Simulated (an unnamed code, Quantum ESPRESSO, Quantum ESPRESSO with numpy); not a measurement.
# Quantum ESPRESSO and the unnamed code on the carriers of CaC2, part 2 of 4

Wanted: the same band-edge quantities of CaC2 from two programs at one cell.

Quantum ESPRESSO 7.5 and the unnamed code; DFT PBEsol, scalar-relativistic, plane waves, PseudoDojo stringent norm-conserving pseudopotentials (the session's first sound run).

So far. Step 2 (Ground state, Quantum ESPRESSO): At this level the gap is 2.14 eV on the k-mesh of the self-consistent run, which can miss the band edges.

## (3) Bands over the whole zone, Quantum ESPRESSO

Transport needs the bands over the whole zone. They are solved at fixed density on 12×12×12 points, with empty bands.

The input, nscf.in:

```
&CONTROL
  verbosity = 'high'
  calculation = 'nscf'
  prefix      = 'x'
  outdir      = './tmp'
  pseudo_dir  = './pseudo'
/
&SYSTEM
  nbnd = 18
  ibrav       = 0
  nat         = 3
  ntyp        = 2
  ecutwfc     = 82.0
  occupations = 'fixed'
/
&ELECTRONS
  diago_full_acc = .true.
  diago_thr_init = 1.0d-9
  conv_thr         = 1.0d-12
  mixing_beta      = 0.7
  electron_maxstep = 100
/
ATOMIC_SPECIES
 Ca     40.0780  Ca.upf
 C      12.0110  C.upf
CELL_PARAMETERS angstrom
    -1.865517651    2.422785114    2.630573866
     1.865517651   -2.422785114    2.630573866
     1.865517651    2.422785114   -2.630573866
ATOMIC_POSITIONS crystal
 Ca     0.000000000   0.000000000   0.000000000
 C      0.370160565   0.500000000   0.870160565
 C      0.629839435   0.500000000   0.129839435
K_POINTS automatic
 12 12 12 0 0 0
```

Run with:

```bash
> OMP_NUM_THREADS=1 mpirun -n 4 pw.x -nk 4 -in nscf.in > nscf.out
```

Log:

```text
[banner, memory and clock lines left out]
Program PWSCF v.7.5

     Atomic positions and unit cell read from directory:
     ./tmp/x.save/

     Message from routine setup:
     using ibrav=0 with symmetry is DISCOURAGED, use correct ibrav instead

     G-vector sticks info

     bravais-lattice index     =            0
     lattice parameter (alat)  =       7.6224  a.u.
     unit-cell volume          =     320.9382 (a.u.)^3
     number of atoms/cell      =            3
     number of atomic types    =            2
     number of electrons       =        18.00
     number of Kohn-Sham states=           18
     kinetic-energy cutoff     =      82.0000  Ry
     charge density cutoff     =     328.0000  Ry
     Exchange-correlation= PBESOL
                           (   1   4  10   8   0   0   0)

     celldm(1)=   7.622407  celldm(2)=   0.000000  celldm(3)=   0.000000
     celldm(4)=   0.000000  celldm(5)=   0.000000  celldm(6)=   0.000000

     crystal axes: (cart. coord. in units of alat)
               a(1) = (  -0.462494   0.600650   0.652165 )
               a(2) = (   0.462494  -0.600650   0.652165 )
               a(3) = (   0.462494   0.600650  -0.652165 )

     reciprocal axes: (cart. coord. in units 2 pi/alat)
               b(1) = (  0.000000  0.832431  0.766678 )
               b(2) = (  1.081095  0.000000  0.766678 )
               b(3) = (  1.081095  0.832431  0.000000 )

     PseudoPot. # 1 for Ca read from file:
     ./pseudo/Ca.upf
     Pseudo is Norm-conserving + core correction, Zval = 10.0
     Using radial grid of 1746 points,  6 beta functions with:
                l(1) =   0
                l(2) =   0
                l(3) =   1
                l(4) =   1
                l(5) =   2
                l(6) =   2

     PseudoPot. # 2 for C  read from file:
     ./pseudo/C.upf
     Pseudo is Norm-conserving + core correction, Zval =  4.0
     Using radial grid of 1248 points,  4 beta functions with:
                l(1) =   0
                l(2) =   0
                l(3) =   1
                l(4) =   1

     atomic species   valence    mass     pseudopotential
     Ca               10.00    40.07800     Ca( 1.00)
     C                 4.00    12.01100     C ( 1.00)

      8 Sym. Ops., with inversion, found

   Cartesian axes

     site n.     atom                  positions (alat units)
         1        Ca     tau(   1) = (   0.0000000   0.0000000   0.0000000  )
         2        C      tau(   2) = (   0.4624940   0.4446740  -0.0000000  )
         3        C      tau(   3) = (   0.0000000   0.1559762   0.6521646  )

   Crystallographic axes

     site n.     atom                  positions (cryst. coord.)
         1        Ca     tau(   1) = (  0.0000000  0.0000000  0.0000000  )
         2        C      tau(   2) = (  0.3701606  0.5000000  0.8701606  )
         3        C      tau(   3) = (  0.6298394  0.5000000  0.1298394  )

     number of k points=   280
                       cart. coord. in units 2pi/alat
        k(    1) = (   0.0000000   0.0000000   0.0000000), wk =   0.0011574
        k(    2) = (   0.0900913   0.0693693   0.0000000), wk =   0.0046296
        k(    3) = (   0.1801825   0.1387385   0.0000000), wk =   0.0046296
        k(    4) = (   0.2702738   0.2081078   0.0000000), wk =   0.0046296
        k(    5) = (   0.3603651   0.2774771   0.0000000), wk =   0.0046296
        k(    6) = (   0.4504563   0.3468464   0.0000000), wk =   0.0046296
        [...]

                       cryst. coord.
        k(    1) = (   0.0000000   0.0000000   0.0000000), wk =   0.0011574
        k(    2) = (  -0.0000000   0.0000000   0.0833333), wk =   0.0046296
        k(    3) = (  -0.0000000   0.0000000   0.1666667), wk =   0.0046296
        k(    4) = (  -0.0000000   0.0000000   0.2500000), wk =   0.0046296
        k(    5) = (  -0.0000000   0.0000000   0.3333333), wk =   0.0046296
        k(    6) = (   0.0000000  -0.0000000   0.4166667), wk =   0.0046296
        [...]

     Dense  grid:    32171 G-vectors     FFT dimensions: (  45,  45,  45)

     The potential is recalculated from file :
     ./tmp/x.save/charge-density

     Starting wfcs are   13 randomized atomic wfcs +    5 random wfcs

     Band Structure Calculation
     Davidson diagonalization with overlap

     Computing kpt #:     1  of    70 on this pool

     Computing kpt #:     2  of    70 on this pool

     Computing kpt #:     3  of    70 on this pool

     Computing kpt #:     4  of    70 on this pool

     Computing kpt #:     5  of    70 on this pool

     Computing kpt #:     6  of    70 on this pool

     Computing kpt #:     7  of    70 on this pool

     Computing kpt #:     8  of    70 on this pool

     Computing kpt #:     9  of    70 on this pool

     Computing kpt #:    10  of    70 on this pool

     Computing kpt #:    11  of    70 on this pool

     Computing kpt #:    12  of    70 on this pool

     Computing kpt #:    13  of    70 on this pool

     Computing kpt #:    14  of    70 on this pool

     Computing kpt #:    15  of    70 on this pool

     Computing kpt #:    16  of    70 on this pool

[...]
Computing kpt #:    63  of    70 on this pool

     Computing kpt #:    64  of    70 on this pool

     Computing kpt #:    65  of    70 on this pool

     Computing kpt #:    66  of    70 on this pool

     Computing kpt #:    67  of    70 on this pool

     Computing kpt #:    68  of    70 on this pool

     Computing kpt #:    69  of    70 on this pool

     Computing kpt #:    70  of    70 on this pool

     ethr =  1.00E-09,  avg # of iterations = 37.2

     End of band structure calculation

          k = 0.0000 0.0000 0.0000 (  3969 PWs)   bands (ev):

   -33.7097 -14.8129 -14.8066 -14.6855  -7.8314   2.2546   2.2945   4.0307
     4.2806   6.7279   8.0882  10.2353  10.5232  11.2096  13.7694  14.8738
    15.6863  15.6970

          k = 0.0901 0.0694 0.0000 (  3994 PWs)   bands (ev):

   -33.7084 -14.8158 -14.8092 -14.6978  -7.7996   1.7848   2.7236   3.9561
     4.1930   6.8491   8.2961  10.3744  10.4414  11.2634  13.7339  14.7734
    15.3227  16.0390

          k = 0.1802 0.1387 0.0000 (  4010 PWs)   bands (ev):

   -33.7051 -14.8247 -14.8164 -14.7293  -7.7186   1.3625   3.0450   3.7896
     4.0109   7.0865   8.7508  10.3654  10.7309  11.4385  13.6763  14.5161
    14.5660  16.8045

          k = 0.2703 0.2081 0.0000 (  4004 PWs)   bands (ev):

   -33.7006 -14.8412 -14.8262 -14.7653  -7.6230   1.0959   3.1880   3.6200
     3.8718   7.2088   9.0605  10.5734  11.1515  11.7482  13.3969  14.2052
    14.3238  17.5680

     [... levels at further points cut ...]
          k =-1.0811-0.8324-0.7667 (  4086 PWs)   bands (ev):

   -33.6940 -14.9147 -14.9089 -14.7271  -7.4787   1.0997   2.3180   3.4460
     3.6737   8.9153   9.4368  11.2813  12.0103  12.5176  13.0062  14.9143
    14.9387  15.3439

     highest occupied, lowest unoccupied level (ev):     4.5858    6.7279

     XML data file, pseudopotentials, collected wavefunctions
```

Numbers from this step:

```
gap on the band mesh : 2.142 eV
```

## (4) Effective masses, Quantum ESPRESSO

The curvature is taken from levels at small steps around each extremum, in 13 directions and at two step lengths.

bands.in, as its differences from nscf.in of step 3:

```diff
@@ -2,3 +2,3 @@
   verbosity = 'high'
-  calculation = 'nscf'
+  calculation = 'bands'
   prefix      = 'x'
@@ -33,3 +33,12 @@
  C      0.629839435   0.500000000   0.129839435
-K_POINTS automatic
- 12 12 12 0 0 0
+K_POINTS crystal
+ 212
+   0.000000000  0.000000000  0.000000000 1
+  -0.002375251  0.002375251  0.002375251 1
+   0.003084786 -0.003084786  0.003084786 1
+   0.003349351  0.003349351 -0.003349351 1
+   0.000501717 -0.000501717  0.003860829 1
+  -0.003860829  0.003860829 -0.000501717 1
+   0.000688793  0.004047905 -0.000688793 1
+  -0.004047905 -0.000688793  0.004047905 1
+      [... 204 more points cut here ...]
```

Run with:

```bash
> OMP_NUM_THREADS=1 mpirun -n 4 pw.x -nk 4 -in bands.in > bands.out
```

Log:

```text
[banner, memory and clock lines left out]
Program PWSCF v.7.5

     Atomic positions and unit cell read from directory:
     ./tmp/x.save/

     Message from routine setup:
     using ibrav=0 with symmetry is DISCOURAGED, use correct ibrav instead

     G-vector sticks info

     bravais-lattice index     =            0
     lattice parameter (alat)  =       7.6224  a.u.
     unit-cell volume          =     320.9382 (a.u.)^3
     number of atoms/cell      =            3
     number of atomic types    =            2
     number of electrons       =        18.00
     number of Kohn-Sham states=           18
     kinetic-energy cutoff     =      82.0000  Ry
     charge density cutoff     =     328.0000  Ry
     Exchange-correlation= PBESOL
                           (   1   4  10   8   0   0   0)

     celldm(1)=   7.622407  celldm(2)=   0.000000  celldm(3)=   0.000000
     celldm(4)=   0.000000  celldm(5)=   0.000000  celldm(6)=   0.000000

     crystal axes: (cart. coord. in units of alat)
               a(1) = (  -0.462494   0.600650   0.652165 )
               a(2) = (   0.462494  -0.600650   0.652165 )
               a(3) = (   0.462494   0.600650  -0.652165 )

     reciprocal axes: (cart. coord. in units 2 pi/alat)
               b(1) = (  0.000000  0.832431  0.766678 )
               b(2) = (  1.081095  0.000000  0.766678 )
               b(3) = (  1.081095  0.832431  0.000000 )

     PseudoPot. # 1 for Ca read from file:
     ./pseudo/Ca.upf
     Pseudo is Norm-conserving + core correction, Zval = 10.0
     Using radial grid of 1746 points,  6 beta functions with:
                l(1) =   0
                l(2) =   0
                l(3) =   1
                l(4) =   1
                l(5) =   2
                l(6) =   2

     PseudoPot. # 2 for C  read from file:
     ./pseudo/C.upf
     Pseudo is Norm-conserving + core correction, Zval =  4.0
     Using radial grid of 1248 points,  4 beta functions with:
                l(1) =   0
                l(2) =   0
                l(3) =   1
                l(4) =   1

     atomic species   valence    mass     pseudopotential
     Ca               10.00    40.07800     Ca( 1.00)
     C                 4.00    12.01100     C ( 1.00)

      8 Sym. Ops., with inversion, found

   Cartesian axes

     site n.     atom                  positions (alat units)
         1        Ca     tau(   1) = (   0.0000000   0.0000000   0.0000000  )
         2        C      tau(   2) = (   0.4624940   0.4446740  -0.0000000  )
         3        C      tau(   3) = (   0.0000000   0.1559762   0.6521646  )

   Crystallographic axes

     site n.     atom                  positions (cryst. coord.)
         1        Ca     tau(   1) = (  0.0000000  0.0000000  0.0000000  )
         2        C      tau(   2) = (  0.3701606  0.5000000  0.8701606  )
         3        C      tau(   3) = (  0.6298394  0.5000000  0.1298394  )

     number of k points=   212
                       cart. coord. in units 2pi/alat
        k(    1) = (   0.0000000   0.0000000   0.0000000), wk =   0.0094340
        k(    2) = (   0.0051357  -0.0000000   0.0000000), wk =   0.0094340
        k(    3) = (   0.0000000   0.0051357   0.0000000), wk =   0.0094340
        k(    4) = (  -0.0000000   0.0000000   0.0051357), wk =   0.0094340
        k(    5) = (   0.0036315   0.0036315   0.0000000), wk =   0.0094340
        k(    6) = (   0.0036315  -0.0036315   0.0000000), wk =   0.0094340
        [...]

                       cryst. coord.
        k(    1) = (   0.0000000   0.0000000   0.0000000), wk =   0.0094340
        k(    2) = (  -0.0023753   0.0023753   0.0023753), wk =   0.0094340
        k(    3) = (   0.0030848  -0.0030848   0.0030848), wk =   0.0094340
        k(    4) = (   0.0033494   0.0033494  -0.0033494), wk =   0.0094340
        k(    5) = (   0.0005017  -0.0005017   0.0038608), wk =   0.0094340
        k(    6) = (  -0.0038608   0.0038608  -0.0005017), wk =   0.0094340
        [...]

     Dense  grid:    32171 G-vectors     FFT dimensions: (  45,  45,  45)

     The potential is recalculated from file :
     ./tmp/x.save/charge-density

     Starting wfcs are   13 randomized atomic wfcs +    5 random wfcs

     Band Structure Calculation
     Davidson diagonalization with overlap

     Computing kpt #:     1  of    53 on this pool

     Computing kpt #:     2  of    53 on this pool

     Computing kpt #:     3  of    53 on this pool

     Computing kpt #:     4  of    53 on this pool

     Computing kpt #:     5  of    53 on this pool

     Computing kpt #:     6  of    53 on this pool

     Computing kpt #:     7  of    53 on this pool

     Computing kpt #:     8  of    53 on this pool

     Computing kpt #:     9  of    53 on this pool

     Computing kpt #:    10  of    53 on this pool

     Computing kpt #:    11  of    53 on this pool

     Computing kpt #:    12  of    53 on this pool

     Computing kpt #:    13  of    53 on this pool

     Computing kpt #:    14  of    53 on this pool

     Computing kpt #:    15  of    53 on this pool

     Computing kpt #:    16  of    53 on this pool

[...]
Computing kpt #:    46  of    53 on this pool

     Computing kpt #:    47  of    53 on this pool

     Computing kpt #:    48  of    53 on this pool

     Computing kpt #:    49  of    53 on this pool

     Computing kpt #:    50  of    53 on this pool

     Computing kpt #:    51  of    53 on this pool

     Computing kpt #:    52  of    53 on this pool

     Computing kpt #:    53  of    53 on this pool

     ethr =  1.00E-09,  avg # of iterations = 30.3

     End of band structure calculation

          k = 0.0000 0.0000 0.0000 (  3969 PWs)   bands (ev):

   -33.7097 -14.8129 -14.8066 -14.6855  -7.8314   2.2546   2.2945   4.0307
     4.2806   6.7279   8.0882  10.2353  10.5232  11.2096  13.7694  14.8738
    15.6863  15.6970

          k = 0.0051-0.0000 0.0000 (  3969 PWs)   bands (ev):

   -33.7096 -14.8129 -14.8066 -14.6856  -7.8313   2.2546   2.2943   4.0306
     4.2804   6.7280   8.0885  10.2357  10.5228  11.2097  13.7696  14.8737
    15.6856  15.6978

          k = 0.0000 0.0051 0.0000 (  3965 PWs)   bands (ev):

   -33.7097 -14.8129 -14.8066 -14.6855  -7.8313   2.2334   2.3159   4.0304
     4.2803   6.7283   8.0888  10.2354  10.5233  11.2097  13.7688  14.8734
    15.6853  15.6978

          k =-0.0000 0.0000 0.0051 (  3969 PWs)   bands (ev):

   -33.7097 -14.8129 -14.8066 -14.6856  -7.8313   2.2545   2.2942   4.0304
     4.2805   6.7285   8.0883  10.2352  10.5236  11.2102  13.7693  14.8732
    15.6862  15.6976

     [... levels at further points cut ...]
          k = 0.0111-0.0111-0.0111 (  3974 PWs)   bands (ev):

   -33.7096 -14.8130 -14.8068 -14.6858  -7.8302   2.1932   2.3539   4.0274
     4.2780   6.7337   8.0934  10.2372  10.5236  11.2133  13.7673  14.8680
    15.6784  15.7069

     XML data file, pseudopotentials, collected wavefunctions
```

This step gave:

```
gap                             : 2.130 eV
least direct gap at the extrema : 2.447 eV
```

Principal masses from central differences at 0.008 and 0.03 1/Å; none where several bands meet, where no mass tensor could be fitted or where the gap at the point is too small for a parabola; 0.04 and 0.08 1/Å away from Γ, extrapolated to zero step, since the plane-wave count jumps with k. Band extrema:

| band | point | k1 | k2 | k3 | valleys in the zone | degeneracy | E - E_VBM (eV) | direct gap there (eV) | m1 (m_e) | m2 (m_e) | m3 (m_e) | DOS mass of one valley (m_e) | conductivity mass (m_e) | non-parabolicity (1/eV) |
| --- | --- | --- | --- | --- | --- | --- | --- | --- | --- | --- | --- | --- | --- | --- |
| conduction | Γ | 0 | 0 | 0 | 1 | 1 | 2.13 | 2.447 | 0.385 | 0.571 | 1.35 | 0.666 | 0.589 | - |
| conduction | T | 0 | 0 | -0.5 | 2 | 1 | 2.417 | 3.217 | 0.376 | 0.392 | 2.61 | 0.727 | 0.536 | - |
| valence | Γ-Y_0 0.57 | 0.2653 | -0.2653 | 0.2653 | 2 | 1 | 0 | 4.23 | 0.519 | 1.8 | 2.63 | 1.35 | 1.05 | - |
| valence | Γ | 0 | 0 | 0 | 1 | 1 | -0.3169 | 2.447 | 0.884 | 1.64 | 2.02 | 1.43 | 1.34 | - |

Cartesian directions of the cell. Directional masses, by row:

| band | point | branch from the edge | offset from the edge (eV) | m along 100 (m_e) | m along 010 (m_e) | m along 001 (m_e) | m along 110 (m_e) | m along 101 (m_e) | m along 011 (m_e) | m along 111 (m_e) |
| --- | --- | --- | --- | --- | --- | --- | --- | --- | --- | --- |
| conduction | Γ | 1 | 0 | 1.35 | 0.57 | 0.385 | 0.803 | 0.598 | 0.46 | 0.589 |
| conduction | T | 1 | 0 | 0.751 | 0.623 | 0.376 | 2.55 | 0.501 | 0.469 | 0.872 |
| valence | Γ-Y_0 0.57 | 1 | 0 | 1.8 | 0.519 | 2.63 | 0.806 | 2.14 | 0.868 | 1.05 |
| valence | Γ | 1 | 0 | 1.64 | 0.885 | 2.03 | 1.15 | 1.81 | 1.23 | 1.34 |

The refined gap is 2.130 eV, 12 meV under the value on the ground-state mesh, which misses an extremum.

## (5) Transport from the interpolated bands, Quantum ESPRESSO

The bands are interpolated by star functions and summed on a fine mesh. With rigid bands and one relaxation time τ, the Seebeck coefficient is free of τ and the conductivities scale with it.

This step: DFT PBEsol, scalar-relativistic, plane waves, PseudoDojo stringent norm-conserving pseudopotentials (Quantum ESPRESSO with numpy post-processing).

This step gave:

| Property | Result |
| --- | --- |
| hole density-of-states mass at 300 K | 2.21 m_e, all valleys |
| electron density-of-states mass at 300 K | 0.671 m_e, all valleys; rough where light |
| gap used | 2.130 eV |

Mean of the diagonal. Table of Seebeck coefficient by n-type doping:

```csv
n-type doping (cm^-3),300 K (μV/K),600 K (μV/K),900 K (μV/K)
1.0e17,-640,-741,-818
1.0e18,-442,-542,-620
3.0e18,-348,-448,-526
1.0e19,-249,-346,-423
3.0e19,-165,-257,-332
1.0e20,-92,-170,-240
3.0e20,-53,-117,-175
1.0e21,-49.3,-90.3,-123
```

Mean of the diagonal. The Seebeck coefficient by p-type doping:

```
p-type doping (cm^-3)  300 K (μV/K)  600 K (μV/K)  900 K (μV/K)
               1.0e17           797           889           950
               1.0e18           598           691           752
               3.0e18           504           596           657
               1.0e19           401           493           554
               3.0e19           308           399           459
               1.0e20           211           297           357
               3.0e20           131           209           267
               1.0e21          66.8           125           177
```

Settings: bands on 12×12×12 points, 1647 star functions (5 a point), sums on 63×72×77; no shift of the gap.

(Continued in part 3 of 4.)

[Launcher and loader lines and one remark on files are left out of these logs.]

[Logs are printed without paths, hosts, clocks, repeated set-up lines and the standing remarks that a program may print on its own settings, such as how far it seeks lower states.]

[Hosts, paths, dates, database ids (printed as entryN), source tags and the programs' standing remarks are cut or masked in the printed files.]
